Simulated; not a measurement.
# The vacancy V_F in Cs2HfF6 (P-3m1) at charge +1, part 2 of 2

How does the lattice of Cs2HfF6 (P-3m1) respond to V_F at charge +1, and which states lie at the filling edge? The model is a cell of 54 host atoms with 1 F taken out.

Plane-wave PAW DFT, LDA; relaxation and single points of a defect supercell at fixed charge in a uniform background.

So far: The starting structure; Relaxation, LDA.

**3. Single point on the relaxed structure**

Level of this step: plane-wave PAW DFT, LDA; single point of a charged defect supercell on the structure relaxed with LDA.

This run also reports how far each state near the gap is spread.

qp1.point/input.yaml

```yaml
crystal:
  checkpoint: "../qp1.relax.run"
  host: checkpoint
total_charge: 1
basis:
  ecutwfc: 420
  xc_grid: 2
hamiltonian:
  xc: lda
kpoints:
  mp_grid: { grid: [1, 1, 1] }
scf:
  occupations: { method: fixed }
  max_iter: 60
output:
  forces: true
  eigenvalues: true
  charged_corrections:
    epsilon: [2.52, 2.52, 2.43]
    static_epsilon: [7.66, 7.66, 7.56]
    defect_position: [0.666667, 0.484408, 0.389234]
  eigenstates: { localisation: true }
  populations: true
  band_densities: [{ bands: [v1, v1] }, { bands: [c1, c1] }]
  write_density: true
  write_potential: true
  volumetric_format: npy
checkpoint:
  write: "../qp1.point.run"
  compress: false
  write_wavefunctions: false
  write_every: 100000
```

The run is started by

```console
$ dft run input.yaml --threads 4 --pin off --max-ram 6594MiB --backend cpu --events-out ev --progress --plain --runs-dir out
```

Numbers of over 12 decimals in the logs are rounded to 6 here.

The program printed:

```text
[...]
crystal.checkpoint: the structure is that of <dir>, a `relax` run, at its step 7: its result, under lda at a charge of 1 e; 53 atoms read, 0 with a starting moment; no density is read with it (checkpoint.read); crystal.structure_sha256 for this input is
[...]
Crystal: 53 atoms, lattice volume = 952.788 Å³
Basis set: ecut = 420 eV, 18495 PW (Γ), exchange–correlation on 144×144×144 points (8 copies of the dense FFT grid, shifted against one another)
Bands: 307, of which v1, the nominal top of the filled ones, is band 254 counted from 1 (253 counted from 0)
Symmetry: 1 space group operations
[...]
k-points: 1
[...]
SCF iter   1: F=—  HF=-186793.986295 eV  |F-HF|=—  |Δ(HF+E_count)|=         —  Δρ=1.47e-2  dr2=2.08e0  ethr=1.77e-3  ⟨swp⟩=5.0  Hψ=954  notcnv=0  defer=50
[...]
SCF iter  11: F=-186793.425188 eV  HF=-186793.425188 eV  |F-HF|=2.73e-8  |Δ(HF+E_count)|=   2.42e-8  Δρ=2.24e-6  dr2=3.52e-8  ethr=1.97e-11  ⟨swp⟩=8.0  Hψ=1964  notcnv=0
SCF 1 converged in 11 iterations: F = -186793.425188 eV  dr2 = 3.52e-8
[...]
SCF converged after 11 iterations
Free energy (F): -186793.425188 eV
[...]
Internal energy: -186793.425188 eV  (E = F + TS)
E sigma→0 (E₀):  -186793.425188 eV
Fermi energy:    3.167329 eV
[...]
--- Forces (eV/Å), atoms counted from 1 ---
  atom   1  Cs    -0.00028043     0.00009283    -0.00003774
  atom   2  Cs     0.00070927     0.00039409    -0.00038514
  [... 3 atoms left out ...]
  atom   6  Cs     0.00077633    -0.00027933     0.00088983
  [... 6 atoms left out ...]
  atom  13  F     -0.00039930    -0.00026332    -0.00146133
  [... 3 atoms left out ...]
  atom  17  F      0.00034308    -0.00008426    -0.00186470
  [... 5 atoms left out ...]
  atom  23  F     -0.00001648     0.00132407    -0.00093357
  [... 1 atom left out ...]
  atom  25  F     -0.00184874    -0.00067477    -0.00133187
  [... 9 atoms left out ...]
  atom  35  Hf    -0.00386726     0.00072272     0.01106955
  [... 14 atoms left out ...]
  atom  50  F     -0.00092627    -0.00162807     0.00137561
  [... 1 atom left out ...]
  atom  52  F      0.00191490     0.00115343     0.00123256
  [... 1 atom left out ...]
  max |Σ_I F_I| component: 1.01e-5 eV/Å
[...]
F Makov-Payne    = n/a  (the rows are of the electrons' constant alone; dft place-levels tells what screens the charge)
[...]
--- Band table (eV) ---
[...]
--- Löwdin populations: 53 sites ---
  site symbol       q [e]
     0     Cs      8.1107
     1     Cs      8.1107
  [... 3 atoms left out ...]
     5     Cs      8.1040
  [... 6 atoms left out ...]
    12      F      7.4555
  [... 3 atoms left out ...]
    16      F      7.4507
  [... 5 atoms left out ...]
    22      F      7.5033
  [... 1 atom left out ...]
    24      F      7.5037
  [... 9 atoms left out ...]
    34     Hf     24.3868
  [... 14 atoms left out ...]
    49      F      7.4670
  [... 1 atom left out ...]
    51      F      7.4655
  [... 1 atom left out ...]
  spilling = 0.003372 (of n_electrons = 508.000000)
--- Band densities, each state counted as filled ---
  window                                       electrons  max residual (eV)  cut levels
  bands: [v1, v1]                               2.000000             1.2e-9           0
  bands: [c1, c1]                               2.000000             2.8e-4           0
```

It took 12 s on 4 threads of Arm Neoverse V2, shared host; peak memory 1.1 GiB; 46 s of CPU time.

In the SCF lines HF is the Harris–Foulkes energy and dr2 the Hartree energy of the density residual, in eV; the loop may stop once dr2 is under the threshold and the program's other checks hold. Hψ counts applications of the Hamiltonian.

From eigenstates.tsv, first k-point; energies on the run's zero. The participation number counts the atoms that a state is spread over, of 53; bands count from 0.

```tsv
spin	band	energy (eV)	occupation	participation	largest share on	share
both	248	3.008	2.00	22.3	F49	0.07
both	249	3.012	2.00	25.3	F18	0.09
both	250	3.014	2.00	19.0	F36	0.10
both	251	3.041	2.00	23.3	F12	0.07
both	252	3.059	2.00	24.4	F18	0.07
both	253	3.167	2.00	30.4	F18	0.04
both	254	9.727	0.00	8.9	Hf35	0.28
both	255	10.293	0.00	2.8	Hf35	0.57
both	256	10.384	0.00	3.3	Hf35	0.52
both	257	10.578	0.00	4.3	Hf35	0.45
both	258	10.786	0.00	27.2	Hf35	0.08
```

Under LDA at the zone centre alone, the highest filled state is spread over 30 of 53 atoms, and the lowest empty one, 6.56 eV above it, is spread over 9 of 53 atoms.

Löwdin populations of the atoms near the centre, and their excess over far atoms of the same element, which can also hold differences between inequivalent host sites (the log counts sites from 0):

```tsv
atom	distance from the centre (Å)	electrons	excess
Hf35	2.29	24.387	-0.055
F52	2.39	7.465	-0.040
F50	2.43	7.467	-0.038
F17	2.72	7.451	-0.054
F13	2.78	7.455	-0.050
F25	3.03	7.504	-0.001
F23	3.04	7.503	-0.002
Cs6	3.05	8.104	-0.003
```

Smooth density of the highest filled band in the bc plane at fractional x = 0.667, through the centre, with atoms of Cs and Hf and F within 0.45 Å of it.

Values in units of 1e-2 Å⁻³, 13 rows by 16 columns, each cell a mean:
```
0.3 0.1 0.0 0.0 0.0 0.1 0.0 1.0 0.5 0.0 0.0 0.0 0.0 0.0 0.0 0.3
0.1 0.0 0.0 0.0 0.0 0.0 0.0 1.7 1.4 0.0 0.0 0.0 0.0 0.0 0.0 0.1
0.3 0.1 0.0 0.0 0.0 0.0 0.0 0.4 0.4 0.0 0.1 0.1 0.0 0.0 0.0 0.2
0.1 0.0 0.0 0.0 0.0 0.0 0.0 0.0 0.0 0.1 0.5 0.4 0.1 0.0 0.0 0.0
0.0 0.0 0.1 0.1 0.0 0.0 0.0 0.0 0.0 0.0 0.1 0.1 0.0 0.0 0.0 0.0
0.0 0.0 0.0 0.0 0.0 0.0 0.0 0.0 0.0 0.1 0.5 0.4 0.1 0.0 0.0 0.0
0.1 0.0 0.0 0.0 0.0 0.0 0.0 0.0 0.0 0.0 0.1 0.0 0.0 0.0 0.0 0.1
0.3 0.1 0.0 0.0 0.0 0.0 0.0 0.0 0.0 0.0 0.0 0.0 0.0 0.0 0.1 0.3
0.1 0.0 0.0 0.0 0.0 0.0 0.0 0.0 0.0 0.0 0.0 0.0 0.0 0.0 0.0 0.1
0.4 0.1 0.0 0.0 0.0 0.0 0.0 0.0 0.0 0.0 0.1 0.1 0.0 0.0 0.0 0.3
0.0 0.0 0.6 0.4 0.0 0.0 0.0 0.0 0.0 0.0 0.1 0.1 0.0 0.0 0.0 0.0
0.0 0.0 1.3 1.2 0.0 0.0 0.0 0.0 0.0 0.1 0.2 0.1 0.0 0.0 0.0 0.0
0.0 0.0 0.3 0.4 0.0 0.1 0.0 0.0 0.0 0.1 0.2 0.1 0.0 0.0 0.0 0.0
```
Columns run along b (10.7 Å), rows up along c (9.6 Å). Atoms in or near the plane, at fractional coordinates: Cs at (0.99, 0.34), Cs at (0.67, 0.14), Hf at (0.33, 0.00), F at (0.18, 0.11), Cs at (0.99, 0.86), Cs at (0.68, 0.66), Hf at (0.31, 0.52), F at (0.49, 0.88), F at (0.17, 0.64).

Smooth density of the lowest empty band in the bc plane at fractional x = 0.667, through the centre, with atoms of Cs and Hf and F within 0.45 Å of it.

Values in Å⁻³, 13 rows by 16 columns, each cell a mean:
```
0.00 0.00 0.00 0.00 0.00 0.00 0.00 0.00 0.00 0.00 0.00 0.00 0.00 0.00 0.00 0.00
0.00 0.00 0.00 0.00 0.00 0.00 0.00 0.01 0.00 0.00 0.00 0.00 0.00 0.00 0.00 0.00
0.00 0.00 0.00 0.00 0.00 0.01 0.00 0.00 0.00 0.00 0.00 0.00 0.00 0.00 0.00 0.00
0.00 0.00 0.00 0.01 0.02 0.03 0.01 0.00 0.00 0.00 0.00 0.00 0.00 0.00 0.00 0.00
0.00 0.02 0.08 0.16 0.09 0.07 0.01 0.00 0.00 0.00 0.00 0.00 0.00 0.00 0.00 0.00
0.00 0.01 0.01 0.02 0.13 0.10 0.03 0.00 0.01 0.00 0.00 0.00 0.00 0.00 0.00 0.00
0.00 0.00 0.00 0.01 0.04 0.10 0.08 0.05 0.03 0.01 0.01 0.00 0.00 0.00 0.00 0.00
0.00 0.00 0.00 0.00 0.02 0.20 0.20 0.10 0.04 0.02 0.01 0.00 0.00 0.00 0.00 0.00
0.00 0.00 0.00 0.00 0.01 0.05 0.08 0.06 0.04 0.02 0.01 0.00 0.00 0.00 0.00 0.00
0.00 0.00 0.00 0.00 0.00 0.01 0.02 0.02 0.02 0.01 0.00 0.00 0.00 0.00 0.00 0.00
0.00 0.00 0.00 0.00 0.00 0.00 0.01 0.01 0.00 0.00 0.00 0.00 0.00 0.00 0.00 0.00
0.00 0.00 0.00 0.00 0.00 0.00 0.00 0.00 0.00 0.00 0.00 0.00 0.00 0.00 0.00 0.00
0.00 0.00 0.00 0.00 0.00 0.00 0.00 0.00 0.00 0.00 0.00 0.00 0.00 0.00 0.00 0.00
```
Columns run along b (10.7 Å), rows up along c (9.6 Å). Atoms in or near the plane, at fractional coordinates: Cs at (0.99, 0.34), Cs at (0.67, 0.14), Hf at (0.33, 0.00), F at (0.18, 0.11), Cs at (0.99, 0.86), Cs at (0.68, 0.66), Hf at (0.31, 0.52), F at (0.49, 0.88), F at (0.17, 0.64).

Electrostatic potential energy in the bc plane at fractional x = 0.667, through the centre, with atoms of Cs and Hf and F within 0.45 Å of it. With pseudopotentials it is smooth inside the atoms' cores, unlike the true potential.

Ten even steps from '_' (-34 eV) to '@' (12 eV), each cell a mean:
```
++**%%@@@@@@%%++..______--##%%%%@@@@@@@@@@@@@@@@@@@@@@%%##++
----**%%@@@@%%##==::..::**==....##@@@@@@@@@@@@@@@@@@%%**==--
==--==##@@@@@@%%%%****####::____==@@@@@@@@@@@@@@@@@@%%==--==
==--==##@@@@@@@@@@@@%%@@@@++....**@@@@@@@@@@@@@@@@@@%%==--==
----++%%@@@@@@@@@@@@@@@@@@@@%%%%@@@@@@%%%%%%@@@@@@@@%%**----
++**%%@@@@@@@@@@@@@@@@@@@@@@@@@@@@@@##**++++##%%@@@@@@%%**++
%%@@@@@@@@%%@@@@@@@@@@@@@@@@@@@@@@##==------==##@@@@@@@@@@%%
@@@@@@##::__--%%%%%%%%@@@@@@@@@@%%**--======--**%%@@@@@@@@@@
@@@@@@++______**##****##%%@@@@@@%%**--======--**%%@@@@@@@@@@
@@@@@@##::__::++::....==##%%@@@@@@##==------==##@@@@@@@@@@@@
@@@@@@@@%%##**::______..++%%@@@@@@%%##**++**##%%@@@@@@@@@@@@
@@@@@@@@@@%%**::__..____++%%@@@@@@@@@@%%%%%%@@@@@@@@@@@@@@@@
##%%%%@@@@%%##==______::**%%@@@@@@@@@@@@@@@@@@@@@@@@@@@@%%##
--==##%%@@@@%%##++====**##%%@@@@@@@@@@@@@@@@@@@@@@@@@@##++--
==--==##@@@@@@%%%%%%%%%%%%@@@@@@@@@@@@@@@@@@@@@@@@@@%%++--==
==--==##@@@@@@@@@@@@@@@@@@@@@@@@@@@@@@@@@@@@@@@@@@@@##==--==
==--++%%@@@@@@@@@@@@@@@@@@@@@@@@@@@@@@@@@@@@@@@@@@@@%%++--==
--==##%%@@@@@@@@@@@@@@@@@@@@@@@@@@@@%%##**##%%@@@@@@%%##++--
##%%@@@@@@@@@@@@@@@@@@@@@@@@@@@@@@##++----==++%%@@@@@@@@%%##
@@@@@@@@%%**##@@@@@@@@@@@@@@@@@@%%**----==--==**@@@@@@@@@@@@
@@@@@@%%..__..**%%%%%%%%@@@@@@@@%%++--======--**%%@@@@@@@@@@
@@@@@@##..____++**====++##%%@@@@%%**----==--==##@@@@@@@@@@@@
@@@@@@@@**--==**--____..==##@@@@@@%%**======**%%@@@@@@@@@@@@
%%@@@@@@@@@@%%++..__..__::##%%@@@@@@%%%%##%%%%@@@@@@@@@@@@%%
```
Columns run along b (10.7 Å; values clipped at the 3rd and 97th percentile), rows up along c (9.6 Å). Atoms in or near the plane, at fractional coordinates: Cs at (0.99, 0.34), Cs at (0.67, 0.14), Hf at (0.33, 0.00), F at (0.18, 0.11), Cs at (0.99, 0.86), Cs at (0.68, 0.66), Hf at (0.31, 0.52), F at (0.49, 0.88), F at (0.17, 0.64).

**4. What came out**

```yaml
charge: +1
total_moment: none, the run has no spin polarisation
energy_gained_in_the_first_finished_relaxation_of_this_state_as_set_up: 1.50 eV, from the randomly displaced start
largest_displacement_from_the_ideal_sites: 0.39 Å
atoms_nearest_to_the_centre: Hf 2.29, F 2.39, F 2.43, F 2.72, F 2.78, F 3.03, F 3.04, Cs 3.05 Å
highest_filled_state_at_the_first_k_point: spread over 30 of 53 atoms
lowest_empty_state_at_the_first_k_point: 6.56 eV above it, spread over 9 of 53 atoms
```

**Reading.** At charge +1 the cell relaxes by 1.50 eV from its start (a figure that depends in part on that start) in its first finished relaxation; after the last one (LDA) atoms stand up to 0.39 Å from the ideal sites; at the first k-point the highest filled state is spread over 30 of 53 atoms and the lowest empty one lies 6.56 eV above it. The energy fell by 1.503 eV from the randomly displaced start; against the sites as typed, F52 ends farthest off, by 0.39 Å, once the mean shift is taken out. What this leaves open: sampling at the zone centre alone can move energies of charged and open-shell states by tenths of an eV or more in cells of this size; LDA makes the gap too small and tends to spread out bound carriers; spin–orbit coupling, which can matter with heavy atoms, is left out.

[Logs are printed without paths, hosts, clocks, repeated set-up lines and the standing remarks that a program may print on its own settings, such as how far it seeks lower states.]

[Hosts, paths, dates, database ids (printed as entryN), source tags and the programs' standing remarks are cut or masked in the printed files.]

[A defect's name tells the site on which it was built; relaxed atoms can leave that site.]

[For some hosts the program warned that the k-mesh of the response run may be too coarse for force constants and the static dielectric constant; such warnings are not shown here.]
